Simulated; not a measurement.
# The hydrogen on a lattice site H_O in HfO2 (P2_1/c) at charge −1

One charge state (−1) of a hydrogen on a lattice site in HfO2 (P2_1/c), run in a cell of 96 host atoms with 1 O taken out and 1 H put in.

Method: plane-wave PAW DFT, r2SCAN; relaxation and single points of a defect supercell at fixed charge in a uniform background.

### Step 1. The starting structure

The cell holds 96 atoms: 32 Hf, 63 O and 1 H. Its edges and angles: a = 10.229 Å, b = 10.363 Å, c = 10.593 Å, α = 90.0°, β = 99.5°, γ = 90.0°. It derives from HfO2 (space group P2_1/c). Nearest the centre at fractional (0.535, 0.583, 0.422): H84 at 0.00 Å, Hf73 at 2.04 Å, Hf2 at 2.05 Å, Hf88 at 2.14 Å, O91 at 2.53 Å, O22 at 2.57 Å, O93 at 2.79 Å, O81 at 2.79 Å. The cell carries charge −1.

Known beforehand: the electronic dielectric constant, principal values (4.69, 5.07, 5.10), and the static one, principal values (14.94, 18.84, 20.97), from a response run on this crystal (DFPT, PBEsol) at that run's own cell.

The cell's shortest repeat is 10.2 Å.

### Step 2. Relaxing the atoms, r2SCAN

Each atom starts 0.05 Å or so off its site in a random direction. Forces are taken at one point at (¼, ¼, ¼). The cell holds 1 electron more than the neutral one, with a uniform background that keeps it neutral on the whole.

Contents of qm1.relax/input.yaml:

```yaml
crystal:
  lattice:
    - [5.1147261, 0.0, 0.00439019]
    - [0.0, 5.18131446, 0.0]
    - [-0.87521973, 0.0, 5.22383692]
  atoms:
    - { symbol: Hf, position: [0.27617736, 0.45817268, 0.70826145] }
    - { symbol: Hf, position: [0.72382264, 0.95817268, 0.79173855] }
    - { symbol: Hf, position: [0.72382264, 0.54182732, 0.29173855] }
    - { symbol: Hf, position: [0.27617736, 0.04182732, 0.20826145] }
    - { symbol: O, position: [0.44799702, 0.74237159, 0.97842199] }
    - { symbol: O, position: [0.55200298, 0.24237159, 0.52157801] }
    - { symbol: O, position: [0.55200298, 0.25762841, 0.02157801] }
    - { symbol: O, position: [0.44799702, 0.75762841, 0.47842199] }
    - { symbol: O, position: [0.06994267, 0.3334755, 0.34426316] }
    - { symbol: O, position: [0.93005733, 0.8334755, 0.15573684] }
    - { symbol: O, position: [0.93005733, 0.6665245, 0.65573684] }
    - { symbol: O, position: [0.06994267, 0.1665245, 0.84426316] }
  supercell: [2, 2, 2]
  defects: [{ substitution: { at: 83, symbol: H } }]
total_charge: -1
basis:
  ecutwfc: 500
  xc_grid: 2
hamiltonian:
  xc: r2scan
  pseudopotentials: { kind: paw, paw: { folder: soft_1 } }
kpoints:
  mp_grid: { grid: [1, 1, 1], shift: [0.25, 0.25, 0.25] }
scf:
  occupations: { method: fixed }
  max_iter: 100
output:
  forces: true
  charged_corrections:
    epsilon: [[5.04, 0.0, 0.14], [0.0, 5.07, 0.0], [0.14, 0.0, 4.75]]
    static_epsilon: [[20.65, 0.0, 1.35], [0.0, 18.84, 0.0], [1.35, 0.0, 15.26]]
relax:
  f_tol: 0.02
  max_steps: 80
  random_displacement: { amplitude: 0.05, seed: 2560 }
checkpoint:
  write: "../qm1.relax.run"
  compress: false
  write_wavefunctions: true
  write_every: 100000
```

Command:

```
dft run input.yaml --threads 5 --pin off --max-ram 37683MiB --backend cuda --events-out ev --progress --plain --runs-dir out
```

Numbers of over 12 decimals in the logs are rounded to 6 here.

Output:

```text
[... repeated set-up lines and file paths are left out, and long positions are rounded to six places ...]
Engine: dft, x86_64-unknown-linux-gnu
Pseudopotentials: kind: paw
Pseudopotential: Hf, paw, valence charge 26, recommended cutoff 500 eV (meta_gga), soft_1/Hf.paw
Pseudopotential: O, paw, valence charge 6, recommended cutoff 500 eV (meta_gga), soft_1/O.paw
Pseudopotential: H, paw, valence charge 1, recommended cutoff 500 eV (meta_gga), soft_1/H.paw
Functional definition: r2SCAN
  parameter k0 = 0.174
  parameter k1 = 0.065
  parameter a1 = 4.9479
  exchange = r2scan_x(k0 = k0, k1 = k1, a1 = a1)
  correlation = r2scan_c
device memory: the entry about to start is reckoned to put 7.3 GiB on a device that reports 17.0 GiB free
GPU FFT provider: cuFFT
GPU libraries: cuBLAS 13.8.2, cuFFT 12.4.0, cuSOLVER 12.3.4
Crystal: 96 atoms, lattice volume = 1107.655 Å³
Basis set: ecut = 500 eV, 28081 PW (Γ), exchange–correlation on 150×160×160 points (8 copies of the dense FFT grid, shifted against one another)
Bands: 728, of which v1, the nominal top of the filled ones, is band 606 counted from 1 (605 counted from 0)
Symmetry: 1 space group operations
k-points: 1
Non-local potential: Hf, projectors of the file, l = 0: 3, l = 1: 2, l = 2: 2, l = 3: 3
Non-local potential: O, projectors of the file, l = 0: 2, l = 1: 2, l = 2: 1
Non-local potential: H, projectors of the file, l = 0: 2, l = 1: 1
PAW form: soft (Blöchl's): semilocal exchange-correlation on the pseudo side does not see the compensation charge
PAW frozen core: Hf, regenerated for the run's functional (the file was generated under x = pbe(κ = 0.804, μ = 0.219515), c = pbe(β = 0.066725))
PAW frozen core: O, regenerated for the run's functional (the file was generated under x = pbe(κ = 0.804, μ = 0.219515), c = pbe(β = 0.066725))
PAW one-centre angular grid: Hf, 974 points (default); XC on 224 Gauss nodes
PAW one-centre angular grid: O, 302 points (default); XC on 160 Gauss nodes
PAW one-centre angular grid: H, 302 points (default); XC on 160 Gauss nodes
Initial density: superposition of atomic densities (chi_scale 0.1, normalization cell, long waves kept (reshape's long-wave potential 0.34 eV rms))
Initial wavefunctions: pseudopotential atomic-orbital guess
GPU buffer pool allocated for 480000 grid points (all kernels)
GPU transforms: local potential: pruned to the plane-wave sphere, on 75×75×80; band sums: pruned to the plane-wave sphere, on 75×80×80
Functional: x = r2scan, c = r2scan; τ floored in thin density (d = 2e-4 eV/Å³)
SCF iter   1: F=—  HF=-539502.702683 eV  |F-HF|=—  |Δ(HF+E_count)|=         —  Δρ=8.75e-2  dr2=7.68e1  dr2_τ=5.06e0  ethr=3.10e-3  ⟨swp⟩=5.0  Hψ=1962  notcnv=0  defer=117
preconditioner: auto → Resta (q_TF=auto, 2.770 Å⁻¹)  ε∞=4.6  [insulator: Δε(μ)=0.085 eV  Ē_g=19.941 eV  n_scr=410 (ndim 8)  ℏωp=37.8 eV  f_vac=0.008  ε∞_Penn≈4.6]
SCF iter   2: F=—  HF=-539494.524408 eV  |F-HF|=—  |Δ(HF+E_count)|=    8.18e0  Δρ=4.40e-2  dr2=1.99e1  dr2_τ=1.41e0  ethr=3.10e-3  ⟨swp⟩=3.0  Hψ=1421  notcnv=0  defer=119
SCF iter   3: F=—  HF=-539493.838993 eV  |F-HF|=—  |Δ(HF+E_count)|=   6.85e-1  Δρ=2.34e-2  dr2=6.43e0  dr2_τ=5.81e-1  ethr=1.64e-3  ⟨swp⟩=2.0  Hψ=1233  notcnv=0  defer=119
SCF iter   4: F=—  HF=-539492.845214 eV  |F-HF|=—  |Δ(HF+E_count)|=   9.94e-1  Δρ=8.44e-3  dr2=1.11e0  dr2_τ=1.11e-1  ethr=5.30e-4  ⟨swp⟩=3.0  Hψ=1224  notcnv=0  defer=119
SCF iter   5: F=—  HF=-539492.968641 eV  |F-HF|=—  |Δ(HF+E_count)|=   1.23e-1  Δρ=6.97e-3  dr2=2.08e0  dr2_τ=5.38e-2  ethr=9.16e-5  ⟨swp⟩=3.0  Hψ=1389  notcnv=0  defer=120
SCF iter   6: F=—  HF=-539493.091578 eV  |F-HF|=—  |Δ(HF+E_count)|=   1.23e-1  Δρ=4.33e-3  dr2=9.63e-1  dr2_τ=2.77e-2  ethr=9.16e-5  ⟨swp⟩=5.0  Hψ=1203  notcnv=0  defer=120
SCF iter   7: F=—  HF=-539493.012731 eV  |F-HF|=—  |Δ(HF+E_count)|=   7.88e-2  Δρ=3.22e-3  dr2=6.20e-1  dr2_τ=6.12e-3  ethr=7.94e-5  ⟨swp⟩=2.0  Hψ=1155  notcnv=0  defer=119
SCF iter   8: F=—  HF=-539492.970033 eV  |F-HF|=—  |Δ(HF+E_count)|=   4.27e-2  Δρ=2.10e-3  dr2=2.51e-1  dr2_τ=3.03e-3  ethr=5.11e-5  ⟨swp⟩=3.0  Hψ=835  notcnv=0  defer=120
SCF iter   9: F=—  HF=-539492.955282 eV  |F-HF|=—  |Δ(HF+E_count)|=   1.48e-2  Δρ=1.47e-3  dr2=1.22e-1  dr2_τ=1.52e-3  ethr=2.07e-5  ⟨swp⟩=4.0  Hψ=616  notcnv=0  defer=120
SCF iter  10: F=—  HF=-539492.955180 eV  |F-HF|=—  |Δ(HF+E_count)|=   1.01e-4  Δρ=6.27e-3  dr2=2.51e0  dr2_τ=3.82e-2  ethr=1.01e-5  ⟨swp⟩=5.0  Hψ=810  notcnv=0  defer=120  recentre
SCF iter  11: F=—  HF=-539492.932783 eV  |F-HF|=—  |Δ(HF+E_count)|=   2.24e-2  Δρ=9.81e-4  dr2=5.46e-2  dr2_τ=7.65e-4  ethr=1.01e-5  ⟨swp⟩=3.0  Hψ=813  notcnv=0  defer=120
SCF iter  12: F=—  HF=-539492.935518 eV  |F-HF|=—  |Δ(HF+E_count)|=   2.73e-3  Δρ=6.29e-4  dr2=2.35e-2  dr2_τ=3.47e-4  ethr=4.51e-6  ⟨swp⟩=3.0  Hψ=615  notcnv=0  defer=120
SCF iter  13: F=—  HF=-539492.940748 eV  |F-HF|=—  |Δ(HF+E_count)|=   5.23e-3  Δρ=3.87e-4  dr2=8.64e-3  dr2_τ=1.25e-4  ethr=1.94e-6  ⟨swp⟩=2.0  Hψ=611  notcnv=0  defer=120
SCF iter  14: F=—  HF=-539492.935538 eV  |F-HF|=—  |Δ(HF+E_count)|=   5.21e-3  Δρ=6.12e-4  dr2=2.20e-2  dr2_τ=3.48e-4  ethr=7.12e-7  ⟨swp⟩=2.0  Hψ=730  notcnv=0  defer=120  recentre
SCF iter  15: F=—  HF=-539492.934738 eV  |F-HF|=—  |Δ(HF+E_count)|=   8.01e-4  Δρ=3.78e-4  dr2=8.84e-3  dr2_τ=1.34e-4  ethr=7.12e-7  ⟨swp⟩=2.0  Hψ=611  notcnv=0  defer=120
SCF iter  16: F=—  HF=-539492.934449 eV  |F-HF|=—  |Δ(HF+E_count)|=   2.88e-4  Δρ=2.76e-4  dr2=4.63e-3  dr2_τ=7.20e-5  ethr=7.12e-7  ⟨swp⟩=2.0  Hψ=611  notcnv=0  defer=120
SCF iter  17: F=—  HF=-539492.934236 eV  |F-HF|=—  |Δ(HF+E_count)|=   2.13e-4  Δρ=1.85e-4  dr2=2.00e-3  dr2_τ=3.22e-5  ethr=3.82e-7  ⟨swp⟩=2.0  Hψ=611  notcnv=0  defer=120
SCF iter  18: F=—  HF=-539492.934073 eV  |F-HF|=—  |Δ(HF+E_count)|=   1.64e-4  Δρ=9.69e-5  dr2=4.37e-4  dr2_τ=8.99e-6  ethr=1.65e-7  ⟨swp⟩=3.0  Hψ=1203  notcnv=0  defer=120
SCF iter  19: F=—  HF=-539492.934082 eV  |F-HF|=—  |Δ(HF+E_count)|=   9.85e-6  Δρ=2.19e-4  dr2=2.45e-3  dr2_τ=4.03e-5  ethr=3.60e-8  ⟨swp⟩=3.0  Hψ=1026  notcnv=0  defer=120  recentre
SCF iter  20: F=—  HF=-539492.934095 eV  |F-HF|=—  |Δ(HF+E_count)|=   1.29e-5  Δρ=1.97e-4  dr2=2.03e-3  dr2_τ=3.37e-5  ethr=3.60e-8  ⟨swp⟩=3.0  Hψ=734  notcnv=0  defer=120
SCF iter  21: F=-539492.934052 eV  HF=-539492.934055 eV  |F-HF|=3.06e-6  |Δ(HF+E_count)|=   4.02e-5  Δρ=1.24e-5  dr2=4.19e-6  dr2_τ=1.40e-7  ethr=8.25e-10  ⟨swp⟩=3.0  Hψ=2672  notcnv=0
SCF 1 converged in 21 iterations: F = -539492.934052 eV  dr2 = 4.19e-6
  greatest PAW one-centre occupation: 0.999 electrons in one spin orbital (limit 2), on the Hf atom at site 85 (counted from 0), in its partial waves of l = 3
[...]
relax step   4: F+E_penalty+E_count = -539495.52199556 eV  Δ(F+E_penalty+E_count) = -2.128e-1 eV  max|allowed force component| = 5.905e-1 eV/Å  Δτ_max = 0.1937 Å  (6 SCF iters, dr2 threshold 1.00e-4 eV, accepted)
relax step   5: F+E_penalty+E_count = -539495.54083757 eV  Δ(F+E_penalty+E_count) = -1.884e-2 eV  max|allowed force component| = 6.543e-1 eV/Å  Δτ_max = 0.2000 Å  (6 SCF iters, dr2 threshold 1.00e-4 eV, accepted)
relax step   6: F+E_penalty+E_count = -539495.63299830 eV  Δ(F+E_penalty+E_count) = -9.216e-2 eV  max|allowed force component| = 1.490e-1 eV/Å  Δτ_max = 0.1545 Å  (6 SCF iters, dr2 threshold 1.00e-4 eV, accepted)
relax step   7: F+E_penalty+E_count = -539495.64013840 eV  Δ(F+E_penalty+E_count) = -7.140e-3 eV  max|allowed force component| = 6.453e-2 eV/Å  Δτ_max = 0.0409 Å  (6 SCF iters, dr2 threshold 1.39e-6 eV, accepted)
relax step   8: F+E_penalty+E_count = -539495.64329744 eV  Δ(F+E_penalty+E_count) = -3.159e-3 eV  max|allowed force component| = 3.904e-2 eV/Å  Δτ_max = 0.0237 Å  (8 SCF iters, accepted)
relax step   9: F+E_penalty+E_count = -539495.64421237 eV  Δ(F+E_penalty+E_count) = -9.149e-4 eV  max|allowed force component| = 2.127e-2 eV/Å  Δτ_max = 0.0072 Å  (7 SCF iters, accepted)
SCF iter   1: F=—  HF=-539495.636335 eV  |F-HF|=—  |Δ(HF+E_count)|=         —  Δρ=4.33e-4  dr2=2.55e-3  dr2_τ=1.10e-2  ethr=1.59e-6  ⟨swp⟩=4.0  Hψ=1572  notcnv=0  defer=120
SCF iter   2: F=—  HF=-539495.637691 eV  |F-HF|=—  |Δ(HF+E_count)|=   1.36e-3  Δρ=2.12e-4  dr2=4.08e-4  dr2_τ=2.97e-5  ethr=2.11e-7  ⟨swp⟩=2.0  Hψ=1391  notcnv=0  defer=120
SCF iter   3: F=—  HF=-539495.637514 eV  |F-HF|=—  |Δ(HF+E_count)|=   1.76e-4  Δρ=7.28e-5  dr2=4.87e-5  dr2_τ=4.31e-6  ethr=3.37e-8  ⟨swp⟩=2.0  Hψ=1193  notcnv=0  defer=117
SCF iter   4: F=—  HF=-539495.644698 eV  |F-HF|=—  |Δ(HF+E_count)|=   7.18e-3  Δρ=3.02e-5  dr2=8.63e-6  dr2_τ=8.00e-7  ethr=4.02e-9  ⟨swp⟩=2.0  Hψ=1216  notcnv=0  defer=117
SCF iter   5: F=—  HF=-539495.644696 eV  |F-HF|=—  |Δ(HF+E_count)|=   2.66e-6  Δρ=1.07e-5  dr2=9.00e-7  dr2_τ=1.10e-7  ethr=7.12e-10  ⟨swp⟩=2.0  Hψ=1216  notcnv=0  defer=117
SCF iter   6: F=—  HF=-539495.644696 eV  |F-HF|=—  |Δ(HF+E_count)|=   2.00e-7  Δρ=5.26e-6  dr2=2.16e-7  dr2_τ=1.53e-8  ethr=7.43e-11  ⟨swp⟩=2.0  Hψ=1216  notcnv=0  defer=117
SCF iter   7: F=-539495.644696 eV  HF=-539495.644696 eV  |F-HF|=4.31e-8  |Δ(HF+E_count)|=   1.16e-7  Δρ=2.50e-6  dr2=6.57e-8  dr2_τ=7.18e-9  ethr=8.25e-12  ⟨swp⟩=5.0  Hψ=3155  notcnv=0
SCF 10 converged in 7 iterations: F = -539495.644696 eV  dr2 = 6.57e-8
relax step  10: F+E_penalty+E_count = -539495.64469601 eV  Δ(F+E_penalty+E_count) = -4.836e-4 eV  max|allowed force component| = 1.314e-2 eV/Å  Δτ_max = 0.0079 Å  (7 SCF iters, accepted)
NSCF: frozen V_eff on 1 k-points
the band table was solved once a step of the walk had ended and its energy, with any forces and stress, was formed, with the checks that follow a solve (3059 applications of the Hamiltonian). They found nothing against the state; [...]
iter 1 solved again at ethr=5.48e-12 eV; its pass at ethr=3.10e-3 eV (dr2=6.65e-8 eV) is discarded
SCF iter   1: F=—  HF=-539495.644696 eV  |F-HF|=—  |Δ(HF+E_count)|=         —  Δρ=2.50e-6  dr2=6.57e-8  dr2_τ=7.18e-9  ethr=5.48e-12  ⟨swp⟩=2.0  Hψ=2628  notcnv=0
SCF iter   2: F=-539495.644696 eV  HF=-539495.644696 eV  |F-HF|=9.31e-10  |Δ(HF+E_count)|=   7.45e-9  Δρ=1.03e-6  dr2=1.50e-8  dr2_τ=1.47e-9  ethr=5.42e-12  ⟨swp⟩=4.0  Hψ=2549  notcnv=0
SCF 11 converged in 2 iterations: F = -539495.644696 eV  dr2 = 1.50e-8
NSCF: frozen V_eff on 1 k-points
the band table was solved once a step of the walk had ended and its energy, with any forces and stress, was formed, with the checks that follow a solve (2326 applications of the Hamiltonian). They found nothing against the state; [...]
SCF converged after 2 iterations
Free energy (F): -539495.644696 eV
Harris-Foulkes:  -539495.644696 eV  (|F-HF|=9.31e-10)
Internal energy: -539495.644696 eV  (E = F + TS)
E sigma→0 (E₀):  -539495.644696 eV
Fermi energy:    16.541959 eV
--- Per-component energies (eV) ---
  E_band       = -2310.063016
  E_kinetic    = 23727.665307
  E_local      = -236989.127315  (includes V_loc(G=0)·N_el)
  E_nonlocal   = 5220.674553
  E_hartree    = 112687.118570
  E_xc         = -12578.590460
  E_vxc        = -15469.672225  (∫ρ·V_xc dr)
  E_paw        = -257541.459095  (= ΣΔE_a)
  E_vpaw       = -5028.997490  (= ΣTr[D̂ρ^β])
  E_aug_tail   = 0.019838  (compensation charges beyond the density's cutoff)
  E_vtau       = 855.135871  (kinetic-family band-sum trace: ∫τ·v_τ [+ j·A + Jᵃ·Aᵃ] dr)
  E_ewald      = -174030.223536
  E_core_change = 8.277441  (= ΣΔE_core)
  E_smearing   = -0.000000  (= −TS)
  E_closure    = -0.000000  (closes the sum)
  E_deformation_potential = -22.128468  (in the stress; not in F)
  Σ components = -539495.644696   (vs F -539495.644696, Δ=0.00e0)
--- Forces (eV/Å), atoms counted from 1 ---
  atom   1  Hf     0.01188397     0.00432047    -0.00129210
  atom   2  Hf     0.01158790     0.00685463    -0.00051200
  [... 8 atoms left out ...]
  atom  11  O     -0.00063162    -0.00658937    -0.00365107
  [... 10 atoms left out ...]
  atom  22  O      0.00201689     0.00152222     0.00078600
  [... 12 atoms left out ...]
  atom  35  O     -0.00151548     0.00192499    -0.00686865
  [... 37 atoms left out ...]
  atom  73  Hf     0.00985419    -0.00109853     0.00641989
  [... 7 atoms left out ...]
  atom  81  O     -0.00612350    -0.00165904     0.00133097
  [... 2 atoms left out ...]
  atom  84  H     -0.00952853    -0.00009373     0.00925620
  [... 3 atoms left out ...]
  atom  88  Hf     0.00159702     0.00487849    -0.01169195
  [... 2 atoms left out ...]
  atom  91  O      0.00316538     0.00325732     0.00234590
  [... 1 atom left out ...]
  atom  93  O     -0.00237574     0.00122018     0.00749839
  [... 3 atoms left out ...]
  max |Σ_I F_I| component: 2.77e-3 eV/Å
--- Charged-cell corrections in eV (Makov–Payne, q = -1.000 e, ε = [[20.650, 0.000, 1.350], [0.000, 18.840, 0.000], [1.350, 0.000, 15.260]]) ---
  F (periodic)     = -539495.644696  (uncorrected; the corrections below are reported, never added to it)
  E_corr1          = +0.108513  (monopole, q²α_M/2ε̄L, of the cell on which ε is isotropic)
  F Makov-Payne    = -539495.536183  (F + E_corr1; no measured alignment; for a localised charge, not one spread in a band: unchecked)
  no potential alignment in this run, which stands beside a crystal: run the host's input off dft write-host-input, and read the two finished runs by dft place-levels (neither reads a slab, a wire or a sheet, whose cell leaves a vacuum)
--- Band table (eV) ---
  k-point 0: bands = ["-49.5794", "-49.5608", "-49.4872", "-49.4759", [... 720 left out ...] "21.7912", "21.7998", "21.8482", "21.8967"]
--- Relaxed structure (10 steps of the walk, 10 accepted, 0 SCFs on fresh bases) ---
  F+E_penalty+E_count = -539495.64469601 eV   max|allowed force component| = 1.314e-2 eV/Å
  atoms:
    - { symbol: Hf, position: [0.135174, 0.230305, 0.353284] }
    - { symbol: Hf, position: [0.361717, 0.479256, 0.393901] }
    [... 8 atoms left out ...]
    - { symbol: O, position: [0.465568, 0.332170, 0.327735] }
    [... 10 atoms left out ...]
    - { symbol: O, position: [0.467231, 0.420420, 0.570721] }
    [... 12 atoms left out ...]
    - { symbol: O, position: [0.462797, 0.831294, 0.328161] }
    [... 37 atoms left out ...]
    - { symbol: Hf, position: [0.637832, 0.719764, 0.352433] }
    [... 7 atoms left out ...]
    - { symbol: O, position: [0.533785, 0.669899, 0.171457] }
    [... 2 atoms left out ...]
    - { symbol: H, position: [0.517087, 0.617647, 0.447700] }
    [... 3 atoms left out ...]
    - { symbol: Hf, position: [0.639925, 0.521087, 0.600758] }
    [... 2 atoms left out ...]
    - { symbol: O, position: [0.776961, 0.629654, 0.513076] }
    [... 1 atom left out ...]
    - { symbol: O, position: [0.532715, 0.662339, 0.678285] }
    [... 3 atoms left out ...]
```

The job ended after 32 s (1 × NVIDIA H100 80GB HBM3 with 5 threads of AMD EPYC 7R13 (Zen 3), shared host; peak memory 2.7 GiB; 43 s of CPU time).

The steps of the relaxation:

| step | energy less that of the first step (eV) | largest force component (eV/Å) |
| --- | --- | --- |
| 1 | 0.0000 | 1.9170 |
| 2 | -1.9258 | 0.9652 |
| 3 | -2.3751 | 0.6990 |
| 4 | -2.5879 | 0.5905 |
| 5 | -2.6068 | 0.6543 |
| 6 | -2.6989 | 0.1490 |
| 7 | -2.7061 | 0.0645 |
| 8 | -2.7092 | 0.0390 |
| 9 | -2.7102 | 0.0213 |
| 10 | -2.7106 | 0.0131 |

The atoms that moved most (Å, from the sites as typed, ahead of the random displacement, the mean shift of all atoms taken out):

| atom | dx | dy | dz | length |
| --- | --- | --- | --- | --- |
| H84 | -0.227 | 0.348 | 0.269 | 0.494 |
| O78 | 0.135 | 0.029 | -0.068 | 0.154 |
| Hf50 | -0.121 | 0.024 | -0.021 | 0.125 |
| Hf73 | 0.001 | -0.105 | -0.016 | 0.107 |
| O93 | -0.033 | -0.054 | 0.066 | 0.092 |
| O53 | -0.003 | -0.080 | 0.039 | 0.089 |
| O22 | 0.036 | 0.029 | -0.073 | 0.086 |
| Hf76 | -0.011 | -0.007 | 0.073 | 0.074 |

The largest force component ends at 0.0131 eV/Å, within the tolerance of 0.02 eV/Å. The energy fell by 2.71 eV, counted from the randomly displaced start.

Neighbours of H84 at the end:

| atom | distance (Å) |
| --- | --- |
| Hf73 | 2.018 |
| Hf88 | 2.131 |
| Hf2 | 2.147 |
| O93 | 2.465 |
| O22 | 2.521 |
| O35 | 2.566 |
| O91 | 2.638 |
| O43 | 2.673 |

(Part 1 of 2 ends here.)

[Logs are printed without paths, hosts, clocks, repeated set-up lines and the standing remarks that a program may print on its own settings, such as how far it seeks lower states.]

[Hosts, paths, dates, database ids (printed as entryN), source tags and the programs' standing remarks are cut or masked in the printed files.]

[A defect's name tells the site on which it was built; relaxed atoms can leave that site.]

[For some hosts the program warned that the k-mesh of the response run may be too coarse for force constants and the static dielectric constant; such warnings are not shown here.]
